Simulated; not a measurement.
# Optical response of KClO2

Aim: the dielectric function of KClO2, and the optical constants that follow from it.

Calculated with an electronic-structure code; DFT, PBE, plane-wave PAW, default files, scalar-relativistic, independent-particle optical response without local fields.

**1. The starting structure**

The structure is orthorhombic, space group Cmcm (No. 63). Conventional cell: a = 6.145 Å, b = 6.380 Å, c = 7.375 Å, α = 90.00°, β = 90.00°, γ = 90.00°. Nearest to K lie 8 O at 2.81 to 3.05 Å. Nearest to Cl lie 2 O at 1.57 Å. Nearest to O lie 2 Cl at 1.57 to 2.90 Å and 4 K at 2.81 to 3.05 Å. Farther neighbours and most contacts between anions are not listed.

**2. Ground state and bands**

The self-consistent density comes first; it also tells whether there is a gap, which decides the occupations and the need for a Drude term.

This step: DFT, PBE, plane-wave PAW, default files, scalar-relativistic, ground state.

input.yaml reads:

```yaml
crystal:
  lattice:
    - [3.0723, -3.1899, 0.0]
    - [3.0723, 3.1899, 0.0]
    - [0.0, 0.0, 7.3755]
  atoms:
    - { symbol: K, position: [0.0, 0.0, 0.5] }
    - { symbol: K, position: [0.0, 0.0, 0.0] }
    - { symbol: Cl, position: [0.46861, 0.53139, 0.75] }
    - { symbol: Cl, position: [0.53139, 0.46861, 0.25] }
    - { symbol: O, position: [0.8816, 0.531, 0.25] }
    - { symbol: O, position: [0.1184, 0.469, 0.75] }
    - { symbol: O, position: [0.531, 0.8816, 0.75] }
    - { symbol: O, position: [0.469, 0.1184, 0.25] }
kpoints:
  mp_grid: { grid: [5, 5, 3] }
  band_path:
    path:
      - [[0.0, 0.0, 0.0], [0.4819066, 0.4819066, 0.0], [0.0, 0.5, 0.0], [0.0, 0.5, 0.5], [0.4819066, 0.4819066, 0.5], [0.0, 0.0, 0.5], [0.0, 0.0, 0.0], [-0.5, 0.5, 0.0], [-0.4819066, 0.5180934, 0.0], [-0.4819066, 0.5180934, 0.5], [-0.5, 0.5, 0.5], [-0.5, 0.5, 0.0]]
      - [[0.0, 0.0, 0.5], [-0.5, 0.5, 0.5]]
    npoints: 5
scf:
  occupations: { method: fermi_dirac, width: 0.05 }
  n_extra_bands: 12
hamiltonian:
  xc: pbe
  pseudopotentials: { kind: paw }
output:
  forces: true
  stress: true
  populations: true
  write_bands: true
  write_density: true
  write_potential: true
  elf: true
  volumetric_format: npy
```

Command:

```bash
$ dft run input.yaml --threads 4 --pin off --max-ram 8192MiB --backend cpu --events-out ev --progress --plain --runs-dir out
```

Numbers of over 12 decimals in the logs are rounded to 6 here.

What it wrote:

```text
scf.n_extra_bands = 12 over 28 filled bands (N_el = 56.0): the run solves 40 bands
Engine: dft, aarch64-unknown-linux-gnu
Pseudopotentials: kind: paw
Pseudopotential: K, paw, valence charge 9, recommended cutoff 420 eV (normal), K.paw
Pseudopotential: Cl, paw, valence charge 7, recommended cutoff 420 eV (normal), Cl.paw
Pseudopotential: O, paw, valence charge 6, recommended cutoff 420 eV (normal), O.paw
Functional definition: PBE
  parameter kappa = 0.804
  parameter beta = 0.066725
  exchange = pbe_x(kappa = kappa, mu = beta*pi^2/3)
  correlation = pbe_c(beta = beta)
Crystal: 8 atoms, lattice volume = 144.565 Å³
Basis set: ecut = 420 eV, 2837 PW (Γ), exchange–correlation on 60×60×100 points (8 copies of the dense FFT grid, shifted against one another)
Bands: 40, of which v1, the nominal top of the filled ones, is band 28 counted from 1 (27 counted from 0)
Symmetry: 8 space group operations
Space group: Cmcm (ITA 63), of the structure as read, at distance tolerance 5.2e-5 Å
k-points: 18 of 75
Non-local potential: K, projectors of the file, l = 0: 3, l = 1: 2, l = 2: 2
Non-local potential: Cl, projectors of the file, l = 0: 2, l = 1: 2, l = 2: 2
Non-local potential: O, projectors of the file, l = 0: 2, l = 1: 2, l = 2: 1
PAW form: soft (Blöchl's): semilocal exchange-correlation on the pseudo side does not see the compensation charge
PAW one-centre angular grid: K, 110 points (default); XC on 64 Gauss nodes
PAW one-centre angular grid: Cl, 110 points (default); XC on 64 Gauss nodes
PAW one-centre angular grid: O, 110 points (default); XC on 64 Gauss nodes
Initial density: superposition of atomic densities (neutral atoms: chi_scale 0, normalization atom), corrected by the library's trained network
Initial wavefunctions: pseudopotential atomic-orbital guess
Functional: x = pbe(κ = 0.804, μ = 0.219515), c = pbe(β = 0.066725)
SCF iter   1: F=—  HF=-7499.758422 eV  |F-HF|=—  |Δ(HF+E_count)|=         —  Δρ=1.83e-3  dr2=1.44e-3  ethr=1.77e-3  ⟨swp⟩=6.9  Hψ=3565  notcnv=0  defer=19
preconditioner: auto → Resta (q_TF=auto, 2.329 Å⁻¹)  ε∞=3.2  [insulator: Δε(μ)=2.479 eV  Ē_g=14.571 eV  σ=0.050 eV  W_gap=1.00  n_scr=36 (ndim 8)  ℏωp=21.4 eV  f_vac=0.079  D(μ)=0.00/eV (n_scr^D=0)  ε∞_Penn≈3.2]
SCF iter   2: F=—  HF=-7499.760785 eV  |F-HF|=—  |Δ(HF+E_count)|=   2.36e-3  Δρ=1.03e-3  dr2=5.20e-4  ethr=2.57e-6  ⟨swp⟩=2.0  Hψ=1368  notcnv=0  defer=36
SCF iter   3: F=—  HF=-7499.762021 eV  |F-HF|=—  |Δ(HF+E_count)|=   1.24e-3  Δρ=2.90e-4  dr2=5.57e-5  ethr=9.28e-7  ⟨swp⟩=2.0  Hψ=880  notcnv=0  defer=36
SCF iter   4: F=—  HF=-7499.762143 eV  |F-HF|=—  |Δ(HF+E_count)|=   1.22e-4  Δρ=1.08e-4  dr2=9.05e-6  ethr=9.95e-8  ⟨swp⟩=2.0  Hψ=984  notcnv=0  defer=36
SCF iter   5: F=—  HF=-7499.762145 eV  |F-HF|=—  |Δ(HF+E_count)|=   2.13e-6  Δρ=4.61e-5  dr2=2.67e-6  ethr=1.62e-8  ⟨swp⟩=2.0  Hψ=1029  notcnv=0  defer=36
SCF iter   6: F=—  HF=-7499.762146 eV  |F-HF|=—  |Δ(HF+E_count)|=   7.87e-7  Δρ=1.49e-5  dr2=2.53e-7  ethr=4.76e-9  ⟨swp⟩=2.0  Hψ=846  notcnv=0  defer=36
SCF iter   7: F=-7499.762146 eV  HF=-7499.762146 eV  |F-HF|=1.75e-8  |Δ(HF+E_count)|=   2.90e-7  Δρ=3.15e-6  dr2=1.52e-8  ethr=1.79e-10  ⟨swp⟩=13.9  Hψ=5173  notcnv=0
SCF 1 converged in 7 iterations: F = -7499.762146 eV  dr2 = 1.52e-8
  greatest PAW one-centre occupation: 0.987 electrons in one spin orbital (limit 2), on the K atom at site 0 (counted from 0), in its partial waves of l = 0
NSCF: frozen V_eff on 62 k-points
SCF converged after 7 iterations
Free energy (F): -7499.762146 eV
Harris-Foulkes:  -7499.762146 eV  (|F-HF|=1.75e-8)
Internal energy: -7499.762146 eV  (E = F + TS)
E sigma→0 (E₀):  -7499.762146 eV
Fermi energy:    5.944923 eV
--- Per-component energies (eV) ---
  E_band       = -359.596756
  E_kinetic    = 1536.771986
  E_local      = -3334.770044  (includes V_loc(G=0)·N_el)
  E_nonlocal   = 275.838545
  E_hartree    = 1153.288110
  E_xc         = -779.932199
  E_vxc        = -950.674558  (∫ρ·V_xc dr)
  E_paw        = -3513.212904  (= ΣΔE_a)
  E_vpaw       = -193.349231  (= ΣTr[D̂ρ^β])
  E_aug_tail   = 0.009705  (compensation charges beyond the density's cutoff)
  E_ewald      = -2837.755345
  E_smearing   = -0.000000  (= −TS)
  E_closure    = 0.000000  (closes the sum)
  Σ components = -7499.762146   (vs F -7499.762146, Δ=0.00e0)
--- Forces (eV/Å), atoms counted from 1 ---
  atom   1  K     -0.00000000    -0.00000000     0.00000000
  atom   2  K     -0.00000000     0.00000000    -0.00000000
  atom   3  Cl     0.00000000    -0.72909503     0.00000000
  atom   4  Cl     0.00000000     0.72909503     0.00000000
  atom   5  O      0.59260875    -0.35471548     0.00000000
  atom   6  O     -0.59260875     0.35471548     0.00000000
  atom   7  O      0.59260875     0.35471548     0.00000000
  atom   8  O     -0.59260875    -0.35471548     0.00000000
  max |Σ_I F_I| component: 1.11e-16 eV/Å
--- Stress (GPa, compression-positive) ---
        4.684928       0.000000       0.000000
        0.000000       3.023985       0.000000
        0.000000       0.000000       1.320841
  P = ⅓ Tr σ = 3.0099 GPa (30.099 kbar)
--- Band table (eV; the first three rows and the last of 18) ---
  k-point 0: bands = [... 24 lower, 1.8765, 1.8922, 4.2656, 4.7469, 8.0160, 9.2788, 9.5510, 9.6947, ... 8 higher]
  k-point 1: bands = [... 24 lower, 1.8211, 1.8262, 4.3776, 4.6168, 8.3604, 9.0046, 9.5809, 9.6531, ... 8 higher]
  k-point 2: bands = [... 24 lower, 1.8673, 1.9161, 4.2182, 4.5933, 8.0815, 8.7408, 9.1652, 9.3052, ... 8 higher]
  k-point 17: bands = [... 24 lower, 2.1302, 2.1782, 3.8970, 3.9783, 7.2933, 7.3408, 7.4062, 7.4434, ... 8 higher]
--- Löwdin populations: 8 sites ---
  site symbol       q [e]
     0      K      8.2193
     1      K      8.2193
     2     Cl      5.9341
     3     Cl      5.9341
     4      O      6.7495
     5      O      6.7495
     6      O      6.7495
     7      O      6.7495
  spilling = 0.012417 (of n_electrons = 56.000000)
```

Wall time 4.6 s (4 threads of Arm Neoverse V1, shared host); peak memory 0.51 GiB; 16 s of CPU time.

This step gave:

* free energy: -7499.7621 eV
* Fermi energy: 5.945 eV
* gap by band count: 2.482 eV
* electrons: 56
* symmetry operations: 8
* pressure: 3.010 GPa
* gap on the k-mesh: 2.482 eV
* volume: 144.6 Å³
* gap on the path: 2.288 eV
* least direct gap on the path: 3.005 eV

There is a gap, 2.29 eV on the path, so no carriers' term is needed. The cell is left with a pressure of 3.0 GPa and forces up to 0.73 eV/Å, as it stands unrelaxed at this level.

The electronic bands at the labelled points (eV, zero at the Fermi level; v1 is the highest filled band, c1 the lowest empty one):

```tsv
point	v4	v3	v2	v1	c1	c2	c3	c4
Γ	-4.07	-4.05	-1.68	-1.20	2.07	3.33	3.61	3.75
0.40 of the way	-3.96	-3.81	-1.75	-1.50	2.27	2.77	2.82	2.88
X	-3.79	-3.70	-2.08	-1.96	1.10	1.24	1.29	1.30
0.60 of the way	-3.95	-3.86	-1.89	-1.76	1.29	1.62	2.45	2.60
S	-4.16	-3.97	-1.76	-1.66	1.34	1.79	3.03	3.21
0.40 of the way	-4.15	-3.99	-1.77	-1.69	1.40	1.76	3.07	3.21
R	-4.07	-4.07	-1.76	-1.76	1.60	1.60	3.17	3.17
0.60 of the way	-3.80	-3.80	-1.96	-1.96	1.38	1.38	1.98	1.98
A	-3.74	-3.74	-2.07	-2.07	1.20	1.20	1.29	1.29
0.40 of the way	-3.76	-3.76	-1.85	-1.85	2.03	2.03	2.25	2.25
Z	-4.16	-4.16	-1.45	-1.45	2.75	2.75	3.67	3.67
0.40 of the way	-4.11	-4.11	-1.59	-1.31	2.36	3.11	3.63	3.71
Γ	-4.07	-4.05	-1.68	-1.20	2.07	3.33	3.61	3.75
0.60 of the way	-3.97	-3.85	-1.98	-1.70	1.65	1.82	2.06	2.10
Y	-3.79	-3.70	-2.08	-1.96	1.09	1.23	1.28	1.29
0.60 of the way	-3.79	-3.70	-2.08	-1.96	1.09	1.24	1.28	1.29
X1	-3.79	-3.70	-2.08	-1.96	1.10	1.24	1.29	1.30
0.60 of the way	-3.77	-3.71	-2.08	-2.02	1.14	1.25	1.27	1.30
A1	-3.74	-3.74	-2.07	-2.07	1.20	1.20	1.29	1.29
0.40 of the way	-3.74	-3.74	-2.07	-2.07	1.20	1.20	1.28	1.28
T	-3.74	-3.74	-2.07	-2.07	1.20	1.20	1.28	1.28
0.60 of the way	-3.78	-3.71	-2.08	-1.99	1.11	1.25	1.26	1.29
Y	-3.79	-3.70	-2.08	-1.96	1.09	1.23	1.28	1.29
jump to Z	-4.16	-4.16	-1.45	-1.45	2.75	2.75	3.67	3.67
0.40 of the way	-4.03	-4.03	-1.69	-1.69	2.35	2.35	2.71	2.71
T	-3.74	-3.74	-2.07	-2.07	1.20	1.20	1.28	1.28
```

Electrostatic potential energy in the ab plane of the conventional cell at fractional z = 0.250, with atoms of Cl and O within 0.2 Å of it. With pseudopotentials it is smooth inside the atoms' cores, unlike the true potential.

Ten even steps from '_' (-52 eV) to '@' (9 eV), each cell a mean:
```
@@@@@@@@@@%%++..____--##%%@@@@@@@@
@@@@@@%%==--==::....==----##@@@@@@
@@@@@@**..__::******++..__==@@@@@@
@@@@@@##::..==%%@@@@**::..==@@@@@@
@@@@@@@@####%%@@@@@@@@####%%@@@@@@
@@@@@@@@@@@@@@@@@@@@@@@@@@@@@@@@@@
##%%@@@@@@@@@@@@@@@@@@@@@@@@@@%%##
..==##@@@@@@@@@@@@@@@@@@@@@@%%++::
__..**@@@@@@@@@@@@@@@@@@@@@@##--__
__..++**##@@@@@@@@@@@@@@%%****--__
--==--..--##@@@@@@@@@@@@==..::==--
%%##--__..**@@@@@@@@@@%%--__..++%%
@@@@**==++%%@@@@@@@@@@@@**==++%%@@
@@@@@@@@@@@@@@@@@@@@@@@@@@@@@@@@@@
@@@@@@@@@@@@@@@@%%%%@@@@@@@@@@@@@@
@@@@@@@@@@@@%%**==++##@@@@@@@@@@@@
@@@@@@@@@@@@**::__..==%%@@@@@@@@@@
```

Valence density in the ab plane of the conventional cell at fractional z = 0.250, with atoms of Cl and O within 0.2 Å of it. It is the smooth field of the valence electrons, not physical close to the nuclei.

Ten even steps from '_' (0.0 e/Å³) to '@' (6.8 e/Å³), each cell a mean:
```
__________....::__..::....________
______..====--::..::::--==::______
______::%%@@==......--##@@==______
______..**%%--..____::**##--______
________..::..________..::________
__________________________________
..______________________________..
::..__________________________..::
__....________________________....
..::::::..______________..::::::..
..::==##**..____________==##++::::
__..++@@##::____________==@@##::__
____::==--______________::==--..__
__________________________________
__________________________________
______________......______________
____________..........____________
```

(Part 1 of 2 ends here.)

[Logs are printed without paths, hosts, clocks, repeated set-up lines and the standing remarks that a program may print on its own settings, such as how far it seeks lower states.]

[Hosts, paths, dates, database ids (printed as entryN), source tags and the programs' standing remarks are cut or masked in the printed files.]
